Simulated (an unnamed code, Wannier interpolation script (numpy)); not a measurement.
# W: Hall response under strain, part 2 of 2

Aim: follow the Hall conductivities of W as the cell is strained.

unnamed code; PBE, plane waves, spinors with spin–orbit coupling; Wannier interpolation.

So far, spin Hall conductivity: step 4 (interpolation on dense meshes) -817; step 7 (sums over the zone) -870.

### 8. SCF on spinors, the unnamed code

Level of this step: PBE plane-wave DFT on spinors with spin-orbit coupling, PAW potentials (unnamed code).

The cell is changed (axial strain -0.040, counted from the unstrained cell), and the chain is run anew.

The cell differs from the one that the last finished run ended in (a 2.749 → 2.743 Å, b 2.749 → 2.743 Å, c 2.749 → 2.743 Å, α 112.7 → 107.9°, β 112.7 → 107.9°, γ 103.1 → 112.7°).

The input, input.yaml:

```yaml
crystal:
  lattice:
    - [-1.6149741, 1.6149741, 1.5190512]
    - [1.6149741, -1.6149741, 1.5190512]
    - [1.6149741, 1.6149741, -1.5190512]
  atoms:
    - { symbol: W, position: [0.0, 0.0, 0.0] }
kpoints:
  mp_grid: { grid: [9, 9, 9] }
  band_path:
    path:
      - [0.0, 0.0, 0.0]
      - [0.0, 0.0, 0.5]
      - [-0.5, 0.5, 0.5]
      - [0.0, 0.0, 0.0]
      - [0.4711840008, 0.4711840008, -0.4711840008]
      - [-0.4711840008, 0.5288159992, 0.4711840008]
    npoints: 15
scf:
  occupations: { method: fermi_dirac, width: 0.05 }
  n_extra_bands: 14
  max_iter: 120
hamiltonian:
  xc: pbe
magnetization:
  noncollinear: true
  spin_orbit: true
output:
  write_bands: true
  eigenvalues: true
checkpoint:
  write: ck
```

Started as:

```console
$ dft run input.yaml --threads 2 --pin off --max-ram 5120MiB --backend cpu --events-out ev --progress --plain --runs-dir out
```

Numbers of over 12 decimals in the logs are rounded to 6 here.

Log:

```text
[...]
Crystal: 1 atoms, lattice volume = 15.848 Å³
Basis set: ecut = 420 eV, 313 PW (Γ)
Bands: 28, of which v1, the nominal top of the filled ones, is band 14 counted from 1 (13 counted from 0)
Symmetry: 16 space group operations + 16 with time reversal
[...]
k-points: 75 of 729
Projection manifold: j_resolved (fully-relativistic pseudo-atomic orbitals)
[...]
k-point 0: bands = [... 10 lower, 20.8186, 20.8186, 21.5252, 21.5252, 21.9398, 21.9398, 24.3673, 24.3673, ... 10 higher]
  k-point 1: bands = [... 10 lower, 20.7978, 20.7978, 21.3798, 21.3798, 22.3259, 22.3259, 23.9328, 23.9328, ... 10 higher]
  k-point 2: bands = [... 10 lower, 20.5952, 20.5952, 20.7294, 20.7294, 23.5432, 23.5432, 23.9355, 23.9355, ... 10 higher]
  k-point 74: bands = [... 10 lower, 17.0388, 17.0388, 26.3075, 26.3075, 26.9470, 26.9470, 27.6517, 27.6517, ... 10 higher]
[key lines of the parts left out:]
SCF converged after 6 iterations
Magnetization: |M| = 0.0000 μB,  M = (+0.0000, +0.0000, +0.0000) μB
Free energy (F): -10409.456500 eV
Fermi energy:    22.665137 eV
```

The job ended after 3.5 s (2 threads of Arm Neoverse V2, shared host; peak memory 0.34 GiB; 6.8 s of CPU time).

Read from the output:

```
Fermi energy : 22.67 eV
```

The run, held to time reversal, converged; its Fermi energy lies at 22.67 eV on this program's zero.

### 9. The Wannier set

The Wannier step is made anew for this run.

Trial orbitals: W 6s, W 6p and W 5d (18 spinor functions). The windows are counted from the Fermi energy of the run before: outer to 39.4 eV above it, frozen to 3.0 eV.

input.yaml, the sections that differ from step 8:

```yaml
kpoints:
  mp_grid: { grid: [9, 9, 9] }
checkpoint:
  read: ck
output:
  wannier:
    kmesh: [6, 6, 6]
    projections:
      - { species: W, l: s, shell: 6 }
      - { species: W, l: p, shell: 6 }
      - { species: W, l: d, shell: 5 }
    seedname: w
    disentanglement:
      window: [12.87, 62.1]
      frozen_window: [12.87, 25.67]
      conv_tol: 1.0e-07
      mix: 1.0
    minimise: true
    conv_tol: 1.0e-05
    max_iter: 1500
    write_tb: true
# crystal, scf, hamiltonian, magnetization: as in step 8
```

Log:

```text
[...]
Crystal: 1 atoms, lattice volume = 15.848 Å³
Basis set: ecut = 420 eV, 313 PW (Γ)
Bands: 28, of which v1, the nominal top of the filled ones, is band 14 counted from 1 (13 counted from 0)
Symmetry: 16 space group operations + 16 with time reversal
[...]
k-points: 75 of 729
Projection manifold: j_resolved (fully-relativistic pseudo-atomic orbitals)
[...]
k-point 1: bands = [... 10 lower, 20.7978, 20.7978, 21.3798, 21.3798, 22.3259, 22.3259, 23.9328, 23.9328, ... 10 higher]
  k-point 2: bands = [... 10 lower, 20.5952, 20.5952, 20.7294, 20.7294, 23.5432, 23.5432, 23.9355, 23.9355, ... 10 higher]
  k-point 74: bands = [... 10 lower, 17.0388, 17.0388, 26.3075, 26.3075, 26.9470, 26.9470, 27.6517, 27.6517, ... 10 higher]
[...]
[key lines of the parts left out:]
SCF converged after 2 iterations
Magnetization: |M| = 0.0000 μB,  M = (+0.0000, +0.0000, +0.0000) μB
Free energy (F): -10409.456500 eV
Fermi energy:    22.665140 eV
```

Run time: 19 s. Hardware: 2 threads; peak memory 0.65 GiB.

This step gave:

| Quantity | Value |
| --- | --- |
| gauge-invariant spread | 17.01 Å² |
| total spread | 20.54 Å² |
| line searches of the spread | 41 |
| subspace iterations | 95 |
| mean miss of frozen states between mesh points | 0.005696 eV |

### 10. Interpolation on dense meshes

The script again builds its own model from the overlaps and sums it.

The input, berry.in:

```
seed = w
model = projections
fermi_energy = 22.66514
temperature = 100
threads = 2
electrons = 6
meshes = 30 30 30  60 60 60  96 96 96
reduce_mesh = true
outer_window = 12.87 60.30
frozen_window = 12.87 25.67
subspace_iterations = 15
spread_steps = 150
start = atomic
broadening = 0.2
bands_file = bands.tsv
path = 0 0 0  0 0 0.5  -0.5 0.5 0.5  0 0 0  0.471184 0.471184 -0.471184  -0.471184 0.528816 0.471184
check_window = 1.5
```

Started as:

```console
$ python berry.py berry.in
```

Log:

```text
Wannier interpolation of Berry-phase quantities

 bands 44, functions 18, k-points 216 (6 6 6), neighbours 12
 states in the outer window: 28 to 34; frozen: 4 to 12
 subspace: Omega_I = 17.3449 A^2 after 15 iterations; least singular value of the projections 4.77e-02; spread descent 134 steps; share on the trial orbitals 0.9903
 total spread 21.1449 A^2
   n      centre (A)                     spread (A^2)
   1   -0.0002    0.8428   -0.0002     1.2488
   2    0.8428   -0.0005    0.0003     1.2489
   3    0.0000    0.0002    0.8232     1.3128
   4    0.0003   -0.0002   -0.8231     1.3129
   5    0.8428    0.0001   -0.0001     1.2488
   6   -0.8428    0.0001   -0.0002     1.2488
[...]
sums are averaged over 32 operations of the point group (16 with time reversal)
 Fermi level of the model for 6 electrons at 100 K: 22.6545 eV (-11 meV from the typed one)

 bands on the path within 1.5 eV of the Fermi level: miss against the run's own, r.m.s. 13.7 meV, largest 49 meV (482 levels)
 model ready after 16 s

 anomalous Hall conductivity at the Fermi level (S/cm)
   mesh            T = 0: yz          zx          xy    |  T: yz          zx          xy       seconds   points summed
   30   30   30          0.0         0.0         0.0  |         0.0         0.0         0.0       6.6     27000
   60   60   60          0.0         0.0         0.0  |         0.0         0.0         0.0       5.4     22032
   96   96   96          0.0         0.0         0.0  |         0.0         0.0         0.0      18.5     75384
 mesh 30 30 30: spin Hall z:xy x:yz y:zx    -810.5    -865.8    -878.4; orbital    4646.8    4665.5    4755.8; Nernst   0.000   0.000   0.000
 mesh 60 60 60: spin Hall z:xy x:yz y:zx    -818.8    -872.3    -888.6; orbital    4650.3    4666.5    4756.5; Nernst   0.000   0.000   0.000
 mesh 96 96 96: spin Hall z:xy x:yz y:zx    -815.3    -868.3    -885.4; orbital    4654.0    4666.2    4756.8; Nernst   0.000   0.000   0.000
 largest part removed by the averaging on the shifted mesh 30 30 30 (noise of model and mesh): ahc 0, shc 6, ohc 46

 at the Fermi level, T = 100 K: states below 5.997, density of states 0.411 /eV a cell
[...]
plasma energies xx yy zz (eV):    6.514    6.514    6.696
[...]
spin Hall conductivity ((hbar/e) S/cm); rows current, columns field
   x         0.0        0.0        0.0
             0.0        0.0     -868.3
             0.0      885.4        0.0
   y         0.0        0.0      868.3
             0.0        0.0        0.0
          -885.4        0.0        0.0
   z         0.0     -815.3        0.0
           815.3        0.0        0.0
             0.0        0.0        0.0
 orbital (atom-centred) Hall conductivity ((hbar/e) S/cm); rows current, columns field
   x         0.0        0.0        0.0
             0.0        0.0     4666.2
             0.0    -4756.8        0.0
   y         0.0        0.0    -4666.2
             0.0        0.0        0.0
          4756.8        0.0        0.0
   z         0.0     4654.0        0.0
         -4654.0        0.0        0.0
             0.0        0.0        0.0
[...]
done after 46 s
```

It took 46 s on 2 threads; peak memory 0.42 GiB.

The model follows the run's bands within 1.5 eV of the Fermi energy to 14 meV r.m.s. and 49 meV at worst, inside the 50 and 400 meV that were set as limits.

On the meshes from coarse to fine the spin Hall component z:xy at 100 K reads -810, -819 and -815 (hbar/e) S/cm. The last step changes it by under 1 %, so at the Fermi energy the sum has settled for this model.

### 11. Trends

| run | spin Hall conductivity ((hbar/e) S/cm) | miss along the path near the Fermi energy, r.m.s. (eV) | core-minutes |
| --- | --- | --- | --- |
| unstrained | -817 | 0.0117 | 1.6 |
| axial strain +0.080 | -870 | 0.0237 | 2.6 |
| axial strain -0.040 | -815 | 0.0137 | 2.3 |

The runs together, line z:xy. Table of spin Hall conductivity, z:xy by shift of the Fermi energy, zero at the neutral filling; values in (hbar/e) S/cm:

| shift of the Fermi energy (eV) | unstrained | axial strain +0.080 | axial strain -0.040 |
| --- | --- | --- | --- |
| -1.50 | -564 | -772 | -930 |
| -1.40 | -710 | -686 | -911 |
| -1.30 | -815 | -632 | -861 |
| -1.20 | -902 | -666 | -986 |
| -1.10 | -969 | -748 | -1124 |
| -1.00 | -1030 | -854 | -1220 |
| -0.90 | -1083 | -956 | -1264 |
| -0.80 | -1098 | -1032 | -1247 |
| -0.65 | -1050 | -1112 | -1164 |
| -0.55 | -1016 | -1121 | -1097 |
| -0.45 | -982 | -1103 | -1037 |
| -0.35 | -947 | -1063 | -993 |
| -0.25 | -909 | -1009 | -935 |
| -0.15 | -873 | -962 | -885 |
| -0.05 | -835 | -896 | -836 |
| 0.00 | -817 | -870 | -815 |
| 0.05 | -800 | -844 | -796 |
| 0.15 | -766 | -788 | -755 |
| 0.25 | -721 | -723 | -712 |
| 0.35 | -659 | -655 | -671 |
| 0.45 | -598 | -597 | -631 |
| 0.55 | -546 | -548 | -594 |
| 0.65 | -498 | -503 | -562 |
| 0.80 | -446 | -448 | -518 |
| 0.90 | -416 | -407 | -495 |
| 1.00 | -392 | -352 | -481 |
| 1.10 | -365 | -273 | -472 |
| 1.20 | -350 | -196 | -463 |
| 1.30 | -330 | -134 | -456 |
| 1.40 | -313 | -84.2 | -447 |
| 1.50 | -289 | -48.8 | -442 |

The three components z:xy, x:yz and y:zx, in (ħ/e) S/cm:

| run | z:xy | x:yz | y:zx |
| --- | --- | --- | --- |
| unstrained | -817 | -817 | -817 |
| axial strain +0.080 | -870 | -973 | -945 |
| axial strain -0.040 | -815 | -868 | -885 |

### 12. Outcome

| Quantity | Value |
| --- | --- |
| spin Hall conductivity z:xy, unstrained | -817 (hbar/e) S/cm |
| spin Hall conductivity z:xy, axial strain +0.080 | -870 (hbar/e) S/cm |
| spin Hall conductivity z:xy, axial strain -0.040 | -815 (hbar/e) S/cm |

In words: The component that moves most, x:yz, spans -973 to -817 (ħ/e) S/cm over the 3 runs whose values stand, and z:xy spans -870 to -815. The key l_leaves_out is set in some of the runs alone, so the orbital Hall values in their logs rest on different operators. Some of the Wannier steps also ran the program's own minimisation, which adds to their cost and isn't used in the sums. Axial strain changes the main axis by the stated share at fixed volume. Only the intrinsic part is computed; wherever there are carriers, scattering adds side-jump and skew parts of either sign.

[Logs and program files are shortened in this print: banners, set-up blocks, solver, clock and traceback lines can be left out without a mark of their own.]

[Logs are printed without paths, hosts, clocks, repeated set-up lines and the standing remarks that a program may print on its own settings, such as how far it seeks lower states.]

[Hosts, paths, dates, database ids (printed as entryN), source tags and the programs' standing remarks are cut or masked in the printed files.]

[Where a cell is said to come from a database of computed structures, the database is the Materials Project.]

[Lattice constants of own cells that a recipe calls measured were typed without a cited source.]
